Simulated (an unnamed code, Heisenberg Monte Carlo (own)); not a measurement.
## FeB: the spin model worked by hand

Task: from a short table of exchange couplings for FeB, derive the molecular field and what follows from it.

Main program and level: unnamed code; PBEsol; plane-wave spin-polarised DFT, collinear, default PAW files, exchange couplings from one run's states.

In doubt: couplings from runs with rigid moments are approximate, which bears on exchange couplings and what follows from them; warnings of the run leave room for a lower electronic state (unnamed code), so energies may not be the lowest and differences between runs may mislead.

## 1. Starting point

Symmetry: I4_1/amd, No. 141, tetragonal system. Conventional cell: a = 2.918 Å, b = 2.918 Å, c = 15.334 Å, α = 90.00°, β = 90.00°, γ = 90.00°. Nearest to Fe lie 7 B at 2.16 to 2.21 Å. Nearest to B lie 2 B at 1.77 Å and 7 Fe at 2.16 to 2.21 Å. Farther neighbours are not listed.

## 2. What the run gave

The input, input.yaml:

```yaml
crystal:
  lattice:
    - [-1.4587591513, 1.4587591513, 7.6667706946]
    - [1.4587591513, -1.4587591513, 7.6667706946]
    - [1.4587591513, 1.4587591513, -7.6667706946]
  atoms:
    - { symbol: Fe, position: [0.80150532, 0.80150532, 0.0], spin: 1.4 }
    - { symbol: Fe, position: [0.55150532, 0.05150532, 0.5], spin: 1.4 }
    - { symbol: Fe, position: [0.94849468, 0.44849468, 0.5], spin: 1.4 }
    - { symbol: Fe, position: [0.19849468, 0.19849468, 0.0], spin: 1.4 }
    - { symbol: B, position: [0.34244086, 0.34244086, 0.0] }
    - { symbol: B, position: [0.09244085, 0.59244086, 0.5] }
    - { symbol: B, position: [0.40755914, 0.90755914, 0.5] }
    - { symbol: B, position: [0.65755914, 0.65755914, 0.0] }
magnetization:
  spin_polarized: true
kpoints:
  mp_grid: { grid: [16, 16, 16] }
  band_path:
    path:
      - [0.0, 0.0, 0.0]
      - [0.0, 0.0, 0.5]
      - [0.25, 0.25, 0.25]
      - [0.0, 0.5, 0.0]
      - [0.0, 0.0, 0.0]
      - [0.5, 0.5, -0.5]
      - [0.2590507016, 0.7409492984, -0.2590507016]
    npoints: 11
hamiltonian:
  xc: pbesol
scf:
  occupations: { method: fermi_dirac, width: 0.15 }
  lower_state_search: "off"
output:
  write_bands: true
  eigenstates:
    nscf_kmesh: { grid: [20, 20, 20] }
    top_band: c76
    exchange_couplings: { magnetic: [{ species: Fe }] }
checkpoint:
  read: ground.run
```

On the command line:

```sh
> dft run input.yaml --threads 4 --pin off --max-ram 8192MiB --backend cpu --events-out ev --progress --plain --runs-dir out
```

Numbers of over 12 decimals in the logs are rounded to 6 here.

Log:

```text
[...]
k-point 0 ↑: bands = [... 34 lower, 16.3514, 16.3514, 16.4593, 16.6121, 16.6479, 16.8863, 18.2352, 18.2352, ... 8 higher]
  k-point 1 ↑: bands = [... 34 lower, 16.2227, 16.4252, 16.5046, 16.6511, 16.7101, 16.8948, 18.0822, 18.3734, ... 8 higher]
  k-point 2 ↑: bands = [... 34 lower, 16.1187, 16.5235, 16.5620, 16.8095, 16.9611, 17.0338, 17.7520, 18.6175, ... 8 higher]
  k-point 348 ↓: bands = [... 34 lower, 17.9339, 17.9339, 18.0016, 18.0016, 18.2466, 18.2466, 18.4502, 18.4502, ... 8 higher]
[key lines of the parts left out:]
SCF converged after 2 iterations
Magnetization: 5.7655 μB (40.8827 up, 35.1173 down)
Free energy (F): -18409.676903 eV
Fermi energy:    17.975038 eV
```

Run time: 22 min. Hardware: 4 threads of Arm Neoverse V2, shared host; peak memory 5.1 GiB.

No rotation is typed; constrained moments failed or did not fit here, and the run fell back to rigid ones.

This run about the ferromagnetic state, at rigid moments, gave the couplings below. The convention is E = −Σ J_ij e_i·e_j over ordered pairs of unit vectors, so every pair counts twice and J > 0 favours parallel moments. The Fe atoms that carry the moments see the same couplings, so one of them stands for all; s is +1 for neighbours whose moment is parallel in this state and −1 for opposed ones.

```
distance (Å)  neighbours z   s  J (meV)
        2.60             4  +1     8.57
        2.68             2  +1     6.54
        2.92             2  +1     7.54
        2.92             2  +1     11.5
        3.96             4  +1    -1.77
        4.10             4  +1    -1.05
        4.13             4  +1    0.179
        4.88             8  +1    0.323
        4.92             2  +1   -0.595
        5.03             8  +1    0.877
        5.61             2  +1    0.117
        5.72             4  +1    0.365
        5.82             4  +1    0.451
        5.84             2  +1    0.313
        5.84             2  +1    0.581
```

Shells beyond 5.84 Å are left out: from this cut on the running sum stays, over the next shells, within 2.5 % of the sum out to 7.1 Å, so closeness to the program's value is partly built in; the exercise shows the formula.

## 3. The molecular field

In mean field each spin sees h = 2 J₀ m along its own direction, with J₀ = Σ z s J (the 2 comes from counting each pair twice). For classical unit spins m = coth x − 1/x with x = h/k_BT, which is x/3 for small x, so order sets in at k_BT = 2 J₀/3.

| distance (Å) | z × s × J | term (meV) | running J₀ (meV) | 2 J₀/3k_B (K) |
| --- | --- | --- | --- | --- |
| 2.60 | 4 × (+1) × (8.57) | 34.3 | 34.3 | 265 |
| 2.68 | 2 × (+1) × (6.54) | 13.1 | 47.4 | 366 |
| 2.92 | 2 × (+1) × (7.54) | 15.1 | 62.4 | 483 |
| 2.92 | 2 × (+1) × (11.5) | 23 | 85.4 | 661 |
| 3.96 | 4 × (+1) × (-1.77) | -7.08 | 78.4 | 606 |
| 4.10 | 4 × (+1) × (-1.05) | -4.2 | 74.2 | 574 |
| 4.13 | 4 × (+1) × (0.179) | 0.716 | 74.9 | 579 |
| 4.88 | 8 × (+1) × (0.323) | 2.58 | 77.5 | 599 |
| 4.92 | 2 × (+1) × (-0.595) | -1.19 | 76.3 | 590 |
| 5.03 | 8 × (+1) × (0.877) | 7.02 | 83.3 | 644 |
| 5.61 | 2 × (+1) × (0.117) | 0.234 | 83.5 | 646 |
| 5.72 | 4 × (+1) × (0.365) | 1.46 | 85.0 | 657 |
| 5.82 | 4 × (+1) × (0.451) | 1.80 | 86.8 | 671 |
| 5.84 | 2 × (+1) × (0.313) | 0.626 | 87.4 | 676 |
| 5.84 | 2 × (+1) × (0.581) | 1.16 | 88.6 | 685 |

With k_B = 0.08617 meV/K: T = 2 × 88.57 / (3 × 0.08617) = 685 K. The program, summing all shells, gives 678 K.

## 4. A check against total energies

The energy of a collinear order is −Σ z s J a spin, with the signs s of that order. Summed by program over every pair out to 7.1 Å, against the free energies of self-consistent runs at a smearing of 0.15 eV (meV a magnetic atom, above «ferro ++++»; q in fractions of the reciprocal vectors of the smallest cell):

| typed order | from the couplings | self-consistent | largest moment (μB) |
| --- | --- | --- | --- |
| antiferro +−−+ | 17.3 | 16.2 | 1.44 |
| antiferro +−+− | 82.0 | 82.6 | 1.16 |
| antiferro ++−− | 90.3 | 86.8 | 1.13 |

## 5. What came out

```
J₀ from the table                     : 88.6 meV
mean-field temperature by hand        : 685 K
mean-field temperature of the program : 678 K
```

The table gives J₀ = 88.6 meV and a mean-field temperature of 685 K, 1.0 % from the program's value. Summed by distance, the neighbours at 2.92 Å support the order most, with 38.1 meV. The negative terms, 3 of 15, work against the order and lower J₀ by 12.5 meV together. The couplings miss the energies of the other orders by up to 7 %; leaving out the last 1 Å of pairs moves the sums by up to 4.95 meV. Fluctuations lower the estimate: 487 K by Tyablikov, 492 K by Monte Carlo (own code), smoothed heat-capacity peak and 538 K by its susceptibility peak, against 678 K in mean field.

What this leaves open: This exercise is set only for crystals whose listed pairs give the program's mean-field value within 4 %, so that agreement is no test of the method. Temperatures are for classical spins of fixed length. Couplings at rigid moments can miss size and sign. The cell is a computed entry of a database, at its computed volume; whether it is the phase that this substance takes at low temperature was not checked, so the results belong to this structure alone. The program's own search for lower states was off in the run that this rests on.

[Logs and program files are shortened in this print: banners, set-up blocks, solver, clock and traceback lines can be left out without a mark of their own.]

[Logs are printed without paths, hosts, clocks, repeated set-up lines and the standing remarks that a program may print on its own settings, such as how far it seeks lower states.]

[Hosts, paths, dates, database ids (printed as entryN), source tags and the programs' standing remarks are cut or masked in the printed files.]

[Where a cell is said to come from a database of computed structures, the database is the Materials Project.]
